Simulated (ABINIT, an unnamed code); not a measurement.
# CdS (Hawleyite): response to strain, field and displacements, part 3 of 3

How stiff is CdS (Hawleyite), and how do its ions respond?

ABINIT 10.8.3; DFT LDA, scalar-relativistic, plane waves, PseudoDojo norm-conserving pseudopotentials.

So far. Step 6 (Zone-centre response): The acoustic modes at Γ come out as far as 1.9 cm⁻¹ from zero, where they should vanish, a small numerical error; the Born charges miss their sum rule by 3.6e-5 e, which is good. Step 7 (Modes with the sum rule): The rule moves no optical mode by more than 0.1 cm⁻¹.

### Step 8. Finite strains in the unnamed code

Finite strains of the cell give the same constants by another road.

This step: DFT LDA, scalar-relativistic, plane waves, PseudoDojo norm-conserving pseudopotentials (unnamed code).

The input, input.yaml:

```yaml
crystal:
  lattice:
    - [-2.8790889225, 0.0, 2.8790889225]
    - [0.0, 2.8790889225, 2.8790889225]
    - [-2.8790889225, 2.8790889225, 0.0]
  atoms:
    - { symbol: Cd, position: [0.0, 0.0, 0.0] }
    - { symbol: S, position: [0.25, 0.25, 0.25] }
kpoints:
  mp_grid: { grid: [8, 8, 8] }
hamiltonian:
  xc: lda
  pseudopotentials: { kind: nc, accuracy: standard }
scf:
  occupations: { method: fixed }
output:
  forces: true
  stress: true
  eigenvalues: true
basis:
  ecutwfc: 1551.049
elastic:
  mode: relaxed_ion
```

On the command line:

```sh
$ dft run input.yaml --threads 16 --pin off --max-ram 32768MiB --backend cpu --events-out ev --progress --plain --runs-dir out
```

Output:

```text
Engine: dft, aarch64-unknown-linux-gnu
Pseudopotentials: kind: nc
Pseudopotential: Cd, nc, valence charge 20, recommended cutoff 1387.780699 eV (normal), Cd.nc.paw (PseudoDojo's, or run here from an input of PseudoDojo's; its table is named by hamiltonian.pseudopotentials.accuracy)
Pseudopotential: S, nc, valence charge 6, recommended cutoff 734.707429 eV (normal), S.nc.paw (PseudoDojo's, or run here from an input of PseudoDojo's; its table is named by hamiltonian.pseudopotentials.accuracy)
Functional definition: SPW92
  exchange = slater_x
  correlation = pw_c
Crystal: 2 atoms, lattice volume = 47.730 Å³
Basis set: ecut = 1551.049 eV, 6615 PW (Γ)
Bands: 17, of which v1, the nominal top of the filled ones, is band 13 counted from 1 (12 counted from 0)
Symmetry: 24 space group operations
Space group: F-43m (ITA 216), of the structure as read, at distance tolerance 3.6e-5 Å
k-points: 29 of 512 (time reversal used)
Non-local potential: Cd, projectors of the file, l = 0: 2, l = 1: 2, l = 2: 2
Non-local potential: S, projectors of the file, l = 0: 2, l = 1: 2, l = 2: 2
Initial density: superposition of atomic densities (chi_scale 0.1, normalization cell, long waves kept (reshape's long-wave potential 0.00 eV rms))
Initial wavefunctions: pseudopotential atomic-orbital guess
Functional: x = slater, c = lda
SCF iter   1: F=—  HF=-5072.017577 eV  |F-HF|=—  |Δ(HF+E_count)|=         —  Δρ=3.22e-2  dr2=3.24e-1  ethr=3.10e-3  ⟨swp⟩=5.4  Hψ=2331  notcnv=0  defer=45
preconditioner: auto → none  [insulator: Δε(μ)=1.192 eV  Ē_g=12.629 eV  n_scr=14 (ndim 8)  ℏωp=22.8 eV  f_vac=0.059  ε∞_Penn≈4.3]
SCF iter   2: F=—  HF=-5071.925351 eV  |F-HF|=—  |Δ(HF+E_count)|=   9.22e-2  Δρ=1.17e-2  dr2=2.93e-2  ethr=1.24e-3  ⟨swp⟩=2.0  Hψ=1020  notcnv=0  defer=54
SCF iter   3: F=—  HF=-5071.918808 eV  |F-HF|=—  |Δ(HF+E_count)|=   6.54e-3  Δρ=5.16e-3  dr2=5.73e-3  ethr=1.13e-4  ⟨swp⟩=2.0  Hψ=921  notcnv=0  defer=55
SCF iter   4: F=—  HF=-5071.917840 eV  |F-HF|=—  |Δ(HF+E_count)|=   9.68e-4  Δρ=1.32e-3  dr2=9.14e-4  ethr=2.20e-5  ⟨swp⟩=2.4  Hψ=860  notcnv=0  defer=56
SCF iter   5: F=—  HF=-5071.917533 eV  |F-HF|=—  |Δ(HF+E_count)|=   3.07e-4  Δρ=1.99e-4  dr2=6.54e-6  ethr=3.52e-6  ⟨swp⟩=2.5  Hψ=913  notcnv=0  defer=58
SCF iter   6: F=—  HF=-5071.917532 eV  |F-HF|=—  |Δ(HF+E_count)|=   1.62e-6  Δρ=2.71e-5  dr2=2.35e-7  ethr=2.52e-8  ⟨swp⟩=2.1  Hψ=876  notcnv=0  defer=51
SCF iter   7: F=—  HF=-5071.917454 eV  |F-HF|=—  |Δ(HF+E_count)|=   7.81e-5  Δρ=4.06e-6  dr2=2.21e-9  ethr=9.04e-10  ⟨swp⟩=2.1  Hψ=829  notcnv=0  defer=34
SCF iter   8: F=—  HF=-5071.917454 eV  |F-HF|=—  |Δ(HF+E_count)|=  7.09e-11  Δρ=1.02e-6  dr2=1.56e-10  ethr=8.51e-12  ⟨swp⟩=2.0  Hψ=866  notcnv=0  defer=34
SCF iter   9: F=—  HF=-5071.917454 eV  |F-HF|=—  |Δ(HF+E_count)|=  4.37e-11  Δρ=1.40e-7  dr2=4.54e-12  ethr=5.98e-13 (applied; sched 1.00e-12)  ⟨swp⟩=2.0  Hψ=868  notcnv=0  defer=34
SCF iter  10: F=—  HF=-5071.917454 eV  |F-HF|=—  |Δ(HF+E_count)|=  1.82e-12  Δρ=2.29e-8  dr2=1.03e-13  ethr=1.75e-14 (applied; sched 1.00e-12)  ⟨swp⟩=2.0  Hψ=866  notcnv=0  defer=34
SCF iter  11: F=-5071.917454 eV  HF=-5071.917454 eV  |F-HF|=0.00e0  |Δ(HF+E_count)|=    0.00e0  Δρ=1.98e-9  dr2=7.84e-16  ethr=1.00e-12  ⟨swp⟩=7.8  Hψ=2935  notcnv=0
SCF 1 converged in 11 iterations: F = -5071.917454 eV  dr2 = 7.84e-16
Crystal: 2 atoms, lattice volume = 47.539 Å³
Basis set: ecut = 1551.049 eV, 6607 PW (Γ)
Symmetry: 8 space group operations
k-points: 59 of 512 (time reversal used)
Initial density: handed on by an earlier stage of this run
Initial wavefunctions: those handed on with the density
iter 1 solved again at ethr=2.20e-6 eV; its pass at ethr=3.10e-3 eV (dr2=5.71e-4 eV) is discarded
SCF iter   1: F=—  HF=-5071.917338 eV  |F-HF|=—  |Δ(HF+E_count)|=         —  Δρ=2.21e-4  dr2=1.96e-5  ethr=2.20e-6  ⟨swp⟩=3.0  Hψ=6081  notcnv=0  defer=116
preconditioner: auto → none  [insulator: Δε(μ)=0.946 eV  Ē_g=12.392 eV  n_scr=14 (ndim 8)  ℏωp=22.8 eV  f_vac=0.105  ε∞_Penn≈4.4]
SCF iter   2: F=—  HF=-5071.917342 eV  |F-HF|=—  |Δ(HF+E_count)|=   3.47e-6  Δρ=9.43e-5  dr2=2.57e-6  ethr=7.56e-8  ⟨swp⟩=2.2  Hψ=1640  notcnv=0  defer=84
SCF iter   3: F=—  HF=-5071.917259 eV  |F-HF|=—  |Δ(HF+E_count)|=   8.30e-5  Δρ=4.49e-5  dr2=5.27e-7  ethr=9.89e-9  ⟨swp⟩=2.6  Hψ=1648  notcnv=0  defer=45
SCF iter   4: F=—  HF=-5071.917258 eV  |F-HF|=—  |Δ(HF+E_count)|=   6.41e-8  Δρ=1.09e-5  dr2=2.53e-8  ethr=2.03e-9  ⟨swp⟩=2.1  Hψ=1753  notcnv=0  defer=45
SCF iter   5: F=—  HF=-5071.917258 eV  |F-HF|=—  |Δ(HF+E_count)|=   3.27e-9  Δρ=2.45e-6  dr2=1.26e-9  ethr=9.72e-11  ⟨swp⟩=2.5  Hψ=1898  notcnv=0  defer=47
SCF iter   6: F=—  HF=-5071.917258 eV  |F-HF|=—  |Δ(HF+E_count)|=    0.00e0  Δρ=2.69e-7  dr2=1.35e-11  ethr=4.84e-12  ⟨swp⟩=2.5  Hψ=1655  notcnv=0  defer=47
SCF iter   7: F=—  HF=-5071.917258 eV  |F-HF|=—  |Δ(HF+E_count)|=  1.82e-12  Δρ=4.33e-8  dr2=3.72e-13  ethr=5.18e-14 (applied; sched 1.00e-12)  ⟨swp⟩=2.0  Hψ=1719  notcnv=0  defer=47
SCF iter   8: F=-5071.917258 eV  HF=-5071.917258 eV  |F-HF|=1.82e-12  |Δ(HF+E_count)|=    0.00e0  Δρ=4.56e-9  dr2=3.87e-15  ethr=1.00e-12  ⟨swp⟩=6.0  Hψ=4790  notcnv=0
SCF 2 converged in 8 iterations: F = -5071.917258 eV  dr2 = 3.87e-15
Crystal: 2 atoms, lattice volume = 47.921 Å³
Basis set: ecut = 1551.049 eV, 6631 PW (Γ)
iter 1 solved again at ethr=1.15e-11 eV; its pass at ethr=3.10e-3 eV (dr2=3.00e-9 eV) is discarded
SCF iter   1: F=—  HF=-5071.917259 eV  |F-HF|=—  |Δ(HF+E_count)|=         —  Δρ=3.16e-6  dr2=2.38e-9  ethr=1.15e-11  ⟨swp⟩=4.5  Hψ=6325  notcnv=0  defer=66
preconditioner: auto → none  [insulator: Δε(μ)=0.931 eV  Ē_g=12.354 eV  n_scr=14 (ndim 8)  ℏωp=22.8 eV  f_vac=0.108  ε∞_Penn≈4.4]
SCF iter   2: F=—  HF=-5071.917259 eV  |F-HF|=—  |Δ(HF+E_count)|=  3.12e-10  Δρ=1.55e-6  dr2=4.01e-10  ethr=9.15e-12  ⟨swp⟩=2.7  Hψ=1583  notcnv=0  defer=66
SCF iter   3: F=—  HF=-5071.917259 eV  |F-HF|=—  |Δ(HF+E_count)|=  1.91e-11  Δρ=7.20e-7  dr2=8.49e-11  ethr=1.54e-12  ⟨swp⟩=2.1  Hψ=1727  notcnv=0  defer=66
SCF iter   4: F=—  HF=-5071.917259 eV  |F-HF|=—  |Δ(HF+E_count)|=  6.37e-12  Δρ=8.57e-8  dr2=2.08e-12  ethr=3.27e-13 (applied; sched 1.00e-12)  ⟨swp⟩=2.7  Hψ=1723  notcnv=0  defer=66
SCF iter   5: F=-5071.917259 eV  HF=-5071.917259 eV  |F-HF|=9.09e-13  |Δ(HF+E_count)|=  1.82e-12  Δρ=2.78e-8  dr2=9.02e-14  ethr=1.00e-12  ⟨swp⟩=4.9  Hψ=5404  notcnv=0
SCF 3 converged in 5 iterations: F = -5071.917259 eV  dr2 = 9.02e-14
Crystal: 2 atoms, lattice volume = 47.826 Å³
SCF iter   1: F=—  HF=-5071.917405 eV  |F-HF|=—  |Δ(HF+E_count)|=         —  Δρ=5.87e-8  dr2=6.54e-14  ethr=1.00e-12  ⟨swp⟩=8.8  Hψ=6853  notcnv=0  defer=75
[...]
SCF 8 converged in 8 iterations: F = -5071.917387 eV  dr2 = 9.84e-15
relax step   3: F+E_penalty+E_count = -5071.91738739 eV  Δ(F+E_penalty+E_count) = -1.448e-5 eV  max|allowed force component| = 1.074e-6 eV/Å  Δτ_max = 0.0012 Å  (8 SCF iters, accepted)
[...]
relax step   1: F+E_penalty+E_count = -5071.91741807 eV  Δ(F+E_penalty+E_count) = +0.000e0 eV  max|allowed force component| = 1.442e-2 eV/Å  Δτ_max = 0.0000 Å  (10 SCF iters, accepted)
[...]
relax step   2: F+E_penalty+E_count = -5071.91743706 eV  Δ(F+E_penalty+E_count) = -1.899e-5 eV  max|allowed force component| = 7.395e-8 eV/Å  Δτ_max = 0.0013 Å  (8 SCF iters, accepted)
[...]
relax step   1: F+E_penalty+E_count = -5071.91741807 eV  Δ(F+E_penalty+E_count) = +0.000e0 eV  max|allowed force component| = 1.442e-2 eV/Å  Δτ_max = 0.0000 Å  (10 SCF iters, accepted)
[...]
relax step   2: F+E_penalty+E_count = -5071.91743706 eV  Δ(F+E_penalty+E_count) = -1.899e-5 eV  max|allowed force component| = 4.569e-9 eV/Å  Δτ_max = 0.0013 Å  (8 SCF iters, accepted)
[...]
relax step   1: F+E_penalty+E_count = -5071.91731141 eV  Δ(F+E_penalty+E_count) = +0.000e0 eV  max|allowed force component| = 2.884e-2 eV/Å  Δτ_max = 0.0000 Å  (10 SCF iters, accepted)
iter 1 solved again at ethr=3.13e-8 eV; its pass at ethr=3.10e-3 eV (dr2=8.15e-6 eV) is discarded
SCF iter   1: F=—  HF=-5071.917468 eV  |F-HF|=—  |Δ(HF+E_count)|=         —  Δρ=2.40e-4  dr2=1.20e-5  ethr=3.13e-8  ⟨swp⟩=3.4  Hψ=9318  notcnv=0  defer=188
SCF iter   2: F=—  HF=-5071.917466 eV  |F-HF|=—  |Δ(HF+E_count)|=   1.47e-6  Δρ=9.73e-5  dr2=1.23e-6  ethr=3.13e-8  ⟨swp⟩=2.9  Hψ=3137  notcnv=0  defer=178
SCF iter   3: F=—  HF=-5071.917387 eV  |F-HF|=—  |Δ(HF+E_count)|=   7.90e-5  Δρ=2.65e-5  dr2=8.34e-8  ethr=4.73e-9  ⟨swp⟩=2.1  Hψ=2720  notcnv=0  defer=131
SCF iter   4: F=—  HF=-5071.917387 eV  |F-HF|=—  |Δ(HF+E_count)|=   7.89e-9  Δρ=3.29e-6  dr2=1.67e-9  ethr=3.21e-10  ⟨swp⟩=2.2  Hψ=2758  notcnv=0  defer=131
SCF iter   5: F=—  HF=-5071.917387 eV  |F-HF|=—  |Δ(HF+E_count)|=  2.13e-10  Δρ=6.73e-7  dr2=1.80e-10  ethr=6.41e-12  ⟨swp⟩=2.0  Hψ=2798  notcnv=0  defer=131
SCF iter   6: F=—  HF=-5071.917387 eV  |F-HF|=—  |Δ(HF+E_count)|=  5.46e-11  Δρ=2.11e-7  dr2=1.55e-11  ethr=6.91e-13 (applied; sched 1.00e-12)  ⟨swp⟩=2.0  Hψ=2805  notcnv=0  defer=131
SCF iter   7: F=—  HF=-5071.917387 eV  |F-HF|=—  |Δ(HF+E_count)|=  3.64e-12  Δρ=7.12e-8  dr2=5.90e-13  ethr=5.98e-14 (applied; sched 1.00e-12)  ⟨swp⟩=2.1  Hψ=2792  notcnv=0  defer=131
SCF iter   8: F=-5071.917387 eV  HF=-5071.917387 eV  |F-HF|=0.00e0  |Δ(HF+E_count)|=    0.00e0  Δρ=1.57e-8  dr2=7.28e-14  ethr=1.00e-12  ⟨swp⟩=6.0  Hψ=8070  notcnv=0
SCF 17 converged in 8 iterations: F = -5071.917387 eV  dr2 = 7.28e-14
relax step   2: F+E_penalty+E_count = -5071.91738739 eV  Δ(F+E_penalty+E_count) = -7.598e-5 eV  max|allowed force component| = 1.762e-6 eV/Å  Δτ_max = 0.0026 Å  (8 SCF iters, accepted)
iter 1 solved again at ethr=1.00e-12 eV; its pass at ethr=3.10e-3 eV (dr2=3.41e-12 eV) is discarded
SCF iter   1: F=—  HF=-5071.917387 eV  |F-HF|=—  |Δ(HF+E_count)|=         —  Δρ=1.57e-8  dr2=7.47e-14  ethr=1.00e-12  ⟨swp⟩=2.0  Hψ=8007  notcnv=0  defer=24
SCF iter   2: F=-5071.917387 eV  HF=-5071.917387 eV  |F-HF|=1.82e-12  |Δ(HF+E_count)|=  9.09e-13  Δρ=4.36e-9  dr2=5.29e-15  ethr=1.00e-12  ⟨swp⟩=6.7  Hψ=8168  notcnv=0
SCF 18 converged in 2 iterations: F = -5071.917387 eV  dr2 = 5.29e-15
SCF converged after 11 iterations
Free energy (F): -5071.917454 eV
Harris-Foulkes:  -5071.917454 eV  (|F-HF|=0.00e0)
Internal energy: -5071.917454 eV  (E = F + TS)
E sigma→0 (E₀):  -5071.917454 eV
Fermi energy:    7.268754 eV
--- Per-component energies (eV) ---
  E_band       = -500.104774
  E_kinetic    = 1775.627138
  E_local      = -5257.258667  (includes V_loc(G=0)·N_el)
  E_nonlocal   = 145.327322
  E_hartree    = 1745.948180
  E_xc         = -741.431416
  E_vxc        = -655.696929  (∫ρ·V_xc dr)
  E_ewald      = -2740.130010
  E_smearing   = -0.000000  (= −TS)
  E_closure    = 0.000000  (closes the sum)
  Σ components = -5071.917454   (vs F -5071.917454, Δ=0.00e0)
--- Forces (eV/Å), atoms counted from 1 ---
  atom   1  Cd    -0.00000000    -0.00000000    -0.00000000
  atom   2  S      0.00000000     0.00000000     0.00000000
  max |Σ_I F_I| component: 4.12e-16 eV/Å
--- Stress (GPa, compression-positive) ---
        0.000009      -0.000000       0.000000
        0.000000       0.000009       0.000000
        0.000000       0.000000       0.000009
  P = ⅓ Tr σ = 0.0000 GPa (0.000 kbar)
--- Band table (eV; the first three rows and the last of 29) ---
  k-point 0: bands = [... 9 lower, -0.0974, 7.2688, 7.2688, 7.2688, 8.2123, 13.5926, 13.5926, 13.5926]
  k-point 1: bands = [... 9 lower, -0.0988, 6.1528, 7.1337, 7.1337, 9.1075, 13.3300, 13.8033, 13.8033]
  k-point 2: bands = [... 9 lower, -0.0932, 4.5998, 6.8312, 6.8312, 9.8873, 13.3637, 14.1269, 14.1269]
  k-point 28: bands = [... 9 lower, 0.6092, 3.0674, 4.7551, 4.8869, 12.4974, 12.6870, 14.3370, 15.0564]
--- Elastic constants: 2 strain directions × 4 members + reference (group order 24) ---
  dense FFT box of the reference and of every strained cell: 54×54×54
  strains applied: 11, 23; error gains: componentwise 1.00 (the most a stress slope's error grows in a printed constant), spectral 1.73 (1 for all six strains in a standard setting)
  C = ∂σ_k/∂η_j (tension-positive GPa; Voigt order 11 22 33 23 13 12):
        81.731     61.209     61.209      0.000      0.000      0.000
        61.209     81.731     61.209      0.000     -0.000     -0.000
        61.209     61.209     81.731      0.000     -0.000      0.000
         0.000      0.000     -0.000     27.826     -0.000      0.000
         0.000      0.000      0.000     -0.000     27.826      0.000
        -0.000      0.000     -0.000     -0.000      0.000     27.826
  reference stress σ⁰ (GPa):     -0.000     -0.000     -0.000     -0.000     -0.000      0.000
  C* (energy form; C + prestress term) asymmetry max|C*_kj − C*_jk| = 1.421e-14 GPa — a small one proves nothing (zero by symmetry where the batch's group is 432, −43m or m−3m); a large one is finite-difference/SCF noise where every solve meets its electron count
  moduli (Voigt/Reuss/Hill, GPa): K = 68.05/68.05/68.05   G = 20.80/16.52/18.66   E = 51.29   ν = 0.374
  mechanically stable: yes (min eigenvalue of sym C = 20.52 GPa)
  strain η (Voigt 11):  stress-route row diagonal C_11 = 81.73 GPa, energy-path curvature d²(F+E_count+ΔE)/dδ²/Ω₀ = 81.73 GPa
    cells at ±δ against ±2δ: C31 61.21 and 61.21 GPa, apart by 0.00 % of the column's largest entry
         δ    σ_11 (GPa)             F (eV)   n_scf  n_hpsi   n_pw
    -4.000e-3      -0.3283       -5071.9172585       8   21800   6632   relax 0 steps, max|allowed force component| 2.50e-16 eV/Å
    -2.000e-3      -0.1638       -5071.9174050       2   14611   6644   relax 0 steps, max|allowed force component| 1.94e-16 eV/Å
     2.000e-3       0.1631       -5071.9174050       2   12522   6702   relax 0 steps, max|allowed force component| 2.15e-16 eV/Å
     4.000e-3       0.3256       -5071.9172594       5   17380   6702   relax 0 steps, max|allowed force component| 1.39e-16 eV/Å
  strain η (Voigt 23):  stress-route row diagonal C_44 = 27.83 GPa, energy-path curvature d²(F+E_count+ΔE)/dδ²/Ω₀ = 27.82 GPa
    cells at ±δ against ±2δ: C44 27.83 and 27.83 GPa, apart by 0.00 % of the column's largest entry
         δ    σ_23 (GPa)             F (eV)   n_scf  n_hpsi   n_pw
    -4.000e-3      -0.1113       -5071.9173874       2   17163   6662   relax 3 steps, max|allowed force component| 1.07e-6 eV/Å
    -2.000e-3      -0.0557       -5071.9174371       2   17172   6670   relax 2 steps, max|allowed force component| 7.40e-8 eV/Å
     2.000e-3       0.0557       -5071.9174371       2   17167   6670   relax 2 steps, max|allowed force component| 4.57e-9 eV/Å
     4.000e-3       0.1113       -5071.9173874       2   17153   6662   relax 2 steps, max|allowed force component| 1.76e-6 eV/Å
```

It took 32 s on 16 threads of Arm Neoverse V2, shared host; peak memory 1.1 GiB.

This step gave:

- pressure: 8.78e-6 GPa
- gap on the k-mesh: 0.9435 eV

The Voigt bulk modulus by finite strains is 68.05 GPa.

### Step 9. The two compared

The two runs side by side. Further quantities:

```csv
quantity,ABINIT,unnamed code
C11 (GPa),81.7,81.73
C12 (GPa),61.21,61.21
C13 (GPa),61.21,61.21
C22 (GPa),81.7,81.73
C23 (GPa),61.21,61.21
C33 (GPa),81.7,81.73
C44 (GPa),27.81,27.83
C55 (GPa),27.81,27.83
C66 (GPa),27.81,27.83
```

### Step 10. What came out

| Item | Value |
| --- | --- |
| space group after relaxation | F-43m |
| volume per atom | 23.9 Å³ |
| highest optical zone-centre mode (no LO-TO term) | 244.2 cm⁻¹ |
| highest mode moved by the LO-TO term | 297.0 cm⁻¹ |
| mean high-frequency dielectric constant | 6.59 |
| largest Born charge in size (third of the trace) | 2.13 e |
| mean static dielectric constant | 9.75 |
| C11, C33, C44, C12 (relaxed ions) | 81.7, 81.7, 27.81, 61.21 GPa |
| imaginary optical modes at the zone centre (no q mesh in this session) | none |

**Reading.** CdS (Hawleyite) has a bulk modulus of 68.04 GPa (Voigt mean, relaxed ions). Its largest piezoelectric constant is 0.30 C/m² in size. At the LDA level the optical modes of CdS (Hawleyite) at the zone centre (no LO-TO term) lie at 244 cm⁻¹. Along the directions run, the highest mode that the macroscopic field moves lies at 297 cm⁻¹. Lattice motion raises the mean dielectric constant from 6.593 to 9.747. Letting the ions relax under strain lowers the stiffness by up to 32 GPa. Strain response and finite strains agree within 0.0 % of the largest constant. The Born charge of Cd is 2.134 e against a formal charge of +2, close to the ionic value. The Lyddane-Sachs-Teller relation holds: (ωLO/ωTO)² is 1.48 and ε₀/ε∞ is 1.48. These are harmonic frequencies at zero temperature: anharmonic shifts and linewidths and thermal expansion are left out.

[Host names and launcher messages were left out of these logs when they were recorded.]

[Logs are printed without paths, hosts, clocks, repeated set-up lines and the standing remarks that a program may print on its own settings, such as how far it seeks lower states.]

[Hosts, paths, dates, database ids (printed as entryN), source tags and the programs' standing remarks are cut or masked in the printed files.]
